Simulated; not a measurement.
The system is MgCl2 (model structure).

The cell holds 3 atoms: 2 Cl and 1 Mg. Its edges and angles: a = 3.899 Å, b = 3.899 Å, c = 17.700 Å, α = 90.0°, β = 90.0°, γ = 90.0°. All Cd replaced by Mg in a single layer of CdCl2. Vacuum lies along c.

```xyz
3
Lattice="3.8987 0.0000 0.0000 0.0000 3.8987 0.0000 0.0000 0.0000 17.7000" Properties=species:S:1:pos:R:3
Cl    1.9494    0.0000    7.5020
Cl    0.0000    1.9494   10.1980
Mg    0.0000    0.0000    8.8500
```

Level of theory: DFT, r2SCAN, plane-wave PAW, default files, scalar-relativistic, independent-particle optical response without local fields. Run with response mesh 12×12×1, line width 0.15 eV, cutoff 500 eV, fixed occupations, geometry relaxed. Values taken over the cell's volume include its vacuum. Excitons and phonon-assisted transitions are missing, and so are local fields; r2SCAN gaps are as a rule too small, which pulls the onset down and the polarisability up.

**Question.** What does the calculation give for the absorbance of the free sheet against photon energy?

Light drives vertical transitions, so the absorption sets in only above the least direct gap, 6.18 eV, apart from the broadening. The absorbance of the free sheet, E ∥ x or y has its highest peak at 8.95 eV. It passes 3 % of its top at 6.15 eV.

Table of absorbance of the free sheet, E ∥ x or y by photon energy; read off at these points:

| photon energy (eV) | absorbance of the free sheet, E ∥ x or y (%) |
| --- | --- |
| 5.750 | 2.9e-5 |
| 6.000 | 0.0497 |
| 6.250 | 0.781 |
| 6.500 | 0.966 |
| 6.750 | 0.902 |
| 7.000 | 0.915 |
| 7.250 | 1.20 |
| 7.500 | 2.29 |
| 7.750 | 2.58 |
| 8.000 | 3.26 |
| 8.250 | 5.83 |
| 8.500 | 7.50 |
| 8.750 | 8.40 |
| 8.950 | 10.3 |
| 9.000 | 10.3 |
| 9.250 | 7.44 |
| 9.500 | 7.35 |
| 9.750 | 8.43 |
| 10.000 | 9.05 |

Measured cost: 17 s on 4 threads of Intel Xeon 6975P-C (Granite Rapids), shared host (SCF and optical response, r2SCAN, MgCl2, 3 atoms, k-mesh 7×7×1, cutoff 500 eV, dense mesh 12×12×1).

[Logs are printed without paths, hosts, clocks, repeated set-up lines and the standing remarks that a program may print on its own settings, such as how far it seeks lower states.]

[Hosts, paths, dates, database ids (printed as entryN), source tags and the programs' standing remarks are cut or masked in the printed files.]
